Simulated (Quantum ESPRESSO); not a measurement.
# GaN: the gap against the share of exact exchange

Aim: the gap of GaN for a series of mixing parameters, and the slope.

Program: Quantum ESPRESSO 7.5. Level of theory: DFT PBE, scalar-relativistic, plane waves, PseudoDojo norm-conserving pseudopotentials, table sr-pbe-0.4.1-standard, in the first sound run; inputs show where later runs differ. Results are calculated unless marked as measured.

Report form: the programs' logs are mostly left out.

## 1. The structure

Symmetry: F-43m, No. 216, cubic system. The conventional cell has a = 4.507 Å, b = 4.507 Å, c = 4.507 Å, α = 90.00°, β = 90.00°, γ = 90.00°. Nearest to Ga lie 4 N at 1.95 Å. Nearest to N lie 4 Ga at 1.95 Å. Farther neighbours and most contacts between anions are not listed.

As a file:

```cif
data_structure
_symmetry_space_group_name_H-M 'P 1'
_symmetry_Int_Tables_number 1
_cell_length_a 3.1869
_cell_length_b 3.1869
_cell_length_c 3.1869
_cell_angle_alpha 60.000
_cell_angle_beta 60.000
_cell_angle_gamma 60.000
_cell_volume 22.89
loop_
_atom_site_label
_atom_site_type_symbol
_atom_site_fract_x
_atom_site_fract_y
_atom_site_fract_z
_atom_site_occupancy
Ga1 Ga 0.00000 0.00000 0.00000 1
N2 N 0.25000 0.25000 0.25000 1
```

## 2. Ground state

The semilocal ground state, on a finer mesh, as the point of departure.

File scf.in:

```
&CONTROL
  calculation = 'scf'
  prefix      = 'x'
  outdir      = './tmp'
  pseudo_dir  = './pseudo'
  tprnfor     = .true.
  tstress     = .true.
/
&SYSTEM
  ibrav       = 0
  nat         = 2
  ntyp        = 2
  ecutwfc     = 84.0
  occupations = 'fixed'
  nbnd        = 11
/
&ELECTRONS
  conv_thr         = 1.0d-12
  mixing_beta      = 0.7
  electron_maxstep = 100
/
ATOMIC_SPECIES
 Ga     69.7230  Ga.upf
 N      14.0070  N.upf
CELL_PARAMETERS angstrom
     0.000000000    2.253501000    2.253501000
     2.253501000    0.000000000    2.253501000
     2.253501000    2.253501000    0.000000000
ATOMIC_POSITIONS crystal
 Ga     0.000000000   0.000000000   0.000000000
 N      0.250000000   0.250000000   0.250000000
K_POINTS automatic
 10 10 10 0 0 0
```

On the command line:

```console
$ OMP_NUM_THREADS=1 mpirun -n 4 pw.x -nk 4 -in scf.in > scf.out
```

Run time: 7.9 s. Hardware: 4 MPI ranks of Arm Neoverse V1, shared host; peak memory 0.08 GiB; 31 s of CPU time.

This step gave:

- free energy: -2364.1228 eV
- energy per atom: -1182.0614 eV
- volume per atom: 11.44 Å³
- pressure: 5.187 GPa
- gap on the ground-state mesh: 1.759 eV

At this level the gap is 1.76 eV on the k-mesh of the self-consistent run, which can miss the band edges.

## 3. Hybrid run, α = 0.01

A share α of the semilocal exchange (in the screened form, of its short-range part) is replaced by exact exchange; cell, mesh and files are the same in all hybrid runs, which are listed by α.

This step: DFT HSE-type hybrid, scalar-relativistic, plane waves, PseudoDojo norm-conserving pseudopotentials, table sr-pbe-0.4.1-standard (Quantum ESPRESSO 7.5).

File scf.in:

```
&CONTROL
  calculation = 'scf'
  prefix      = 'x'
  outdir      = './tmp'
  pseudo_dir  = './pseudo'
  tprnfor     = .false.
  tstress     = .false.
/
&SYSTEM
  ibrav        = 0
  nat          = 2
  ntyp         = 2
  ecutwfc      = 84.0
  input_dft    = 'hse'
  occupations  = 'fixed'
  nbnd         = 11
  nqx1         = 3
  nqx2         = 3
  nqx3         = 3
  ecutfock     = 126
  exx_fraction = 0.01
/
&ELECTRONS
  conv_thr         = 1.0d-08
  mixing_beta      = 0.7
  electron_maxstep = 100
/
ATOMIC_SPECIES
 Ga     69.7230  Ga.upf
 N      14.0070  N.upf
CELL_PARAMETERS angstrom
     0.000000000    2.253501000    2.253501000
     2.253501000    0.000000000    2.253501000
     2.253501000    2.253501000    0.000000000
ATOMIC_POSITIONS crystal
 Ga     0.000000000   0.000000000   0.000000000
 N      0.250000000   0.250000000   0.250000000
K_POINTS automatic
 6 6 6 0 0 0
```

Wall time 20 s (4 MPI ranks); peak memory 0.49 GiB; 80 s of CPU time.

This step gave:

```yaml
free_energy: -2360.5875 eV
energy_per_atom: -1180.2938 eV
gap_on_the_mesh_of_this_run: 1.800 eV
```

At α = 0.01 the gap is 1.800 eV.

## 4. Hybrid run, α = 0.05

Against step 3, at the same geometry, the exact exchange changes.

scf.in, as its differences from that of step 3:

```diff
@@ -20,3 +20,3 @@
   ecutfock     = 126
-  exx_fraction = 0.01
+  exx_fraction = 0.05
 /
```

Elapsed: 21 s, on 4 MPI ranks; peak memory 0.49 GiB.

At α = 0.05 the gap is 1.974 eV, +174 meV from α = 0.01.

## 5. Hybrid run, α = 0.1

Against step 4, at the same geometry, the exact exchange changes.

scf.in, as its differences from that of step 4:

```diff
@@ -20,3 +20,3 @@
   ecutfock     = 126
-  exx_fraction = 0.05
+  exx_fraction = 0.1
 /
```

Wall time 27 s (4 MPI ranks); peak memory 0.49 GiB; 1.8 min of CPU time.

At α = 0.1 the gap is 2.194 eV, +221 meV from α = 0.05.

## 6. Hybrid run, α = 0.15

Against step 5, at the same geometry, the exact exchange changes.

scf.in, as its differences from that of step 5:

```diff
@@ -20,3 +20,3 @@
   ecutfock     = 126
-  exx_fraction = 0.1
+  exx_fraction = 0.15
 /
```

The job ended after 34 s (4 MPI ranks; peak memory 0.49 GiB).

At α = 0.15 the gap is 2.418 eV, +224 meV from α = 0.1.

## 7. Hybrid run, α = 0.2

Against step 6, at the same geometry, the exact exchange changes.

scf.in, as its differences from that of step 6:

```diff
@@ -20,3 +20,3 @@
   ecutfock     = 126
-  exx_fraction = 0.15
+  exx_fraction = 0.2
 /
```

Elapsed: 33 s, on 4 MPI ranks; peak memory 0.49 GiB.

At α = 0.2 the gap is 2.645 eV, +227 meV from α = 0.15.

## 8. Hybrid run, α = 0.25

The geometry of step 7 again, with the exact exchange changed.

scf.in, as its differences from that of step 7:

```diff
@@ -20,3 +20,3 @@
   ecutfock     = 126
-  exx_fraction = 0.2
+  exx_fraction = 0.25
 /
```

Run time: 35 s. Hardware: 4 MPI ranks; peak memory 0.49 GiB.

At α = 0.25 the gap is 2.876 eV, +230 meV from α = 0.2.

## 9. Hybrid run, α = 0.3

The geometry of step 8 again, with the exact exchange changed.

scf.in, as its differences from that of step 8:

```diff
@@ -20,3 +20,3 @@
   ecutfock     = 126
-  exx_fraction = 0.25
+  exx_fraction = 0.3
 /
```

Wall time 42 s (4 MPI ranks); peak memory 0.49 GiB; 2.8 min of CPU time.

At α = 0.3 the gap is 3.109 eV, +233 meV from α = 0.25.

## 10. Hybrid run, α = 0.35

Against step 9, at the same geometry, the exact exchange changes.

scf.in, as its differences from that of step 9:

```diff
@@ -20,3 +20,3 @@
   ecutfock     = 126
-  exx_fraction = 0.3
+  exx_fraction = 0.35
 /
```

It took 41 s on 4 MPI ranks; peak memory 0.49 GiB.

At α = 0.35 the gap is 3.345 eV, +236 meV from α = 0.3.

## 11. Hybrid run, α = 0.4

Against step 10, at the same geometry, the exact exchange changes.

scf.in, as its differences from that of step 10:

```diff
@@ -20,3 +20,3 @@
   ecutfock     = 126
-  exx_fraction = 0.35
+  exx_fraction = 0.4
 /
```

Elapsed: 46 s, on 4 MPI ranks; peak memory 0.49 GiB; 3 min of CPU time.

At α = 0.4 the gap is 3.584 eV, +239 meV from α = 0.35.

## 12. Hybrid run, α = 0.45

Against step 11, at the same geometry, the exact exchange changes.

scf.in, as its differences from that of step 11:

```diff
@@ -20,3 +20,3 @@
   ecutfock     = 126
-  exx_fraction = 0.4
+  exx_fraction = 0.45
 /
```

Run time: 47 s. Hardware: 4 MPI ranks; peak memory 0.49 GiB; 3.1 min of CPU time.

At α = 0.45 the gap is 3.825 eV, +241 meV from α = 0.4.

## 13. Summary of results

* α = 0.01: gap 1.800 eV
* α = 0.05: gap 1.974 eV
* α = 0.1: gap 2.194 eV
* α = 0.15: gap 2.418 eV
* α = 0.2: gap 2.645 eV
* α = 0.25: gap 2.876 eV
* α = 0.3: gap 3.109 eV
* α = 0.35: gap 3.345 eV
* α = 0.4: gap 3.584 eV
* α = 0.45: gap 3.825 eV

The gap grows almost linearly with the share α of exact exchange: E_g = 1.74 eV + 4.60 eV · α, with a largest miss of 17 meV. The exchange is screened beyond 1/ω with ω = 0.106 per bohr, so only its short-range part is mixed in. The gap is read on the 6×6×6 mesh, with exchange summed on 3×3×3 points; an extremum off the mesh would lower it, and a coarse exchange sum shifts gap and slope. Total energies of these runs are not comparable with the semilocal one. The pseudopotentials and their core corrections were made with PBE. Spin–orbit coupling is left out.

[Launcher and loader lines and one remark on files are left out of these logs.]

[Logs are printed without paths, hosts, clocks, repeated set-up lines and the standing remarks that a program may print on its own settings, such as how far it seeks lower states.]

[Hosts, paths, dates, database ids (printed as entryN), source tags and the programs' standing remarks are cut or masked in the printed files.]
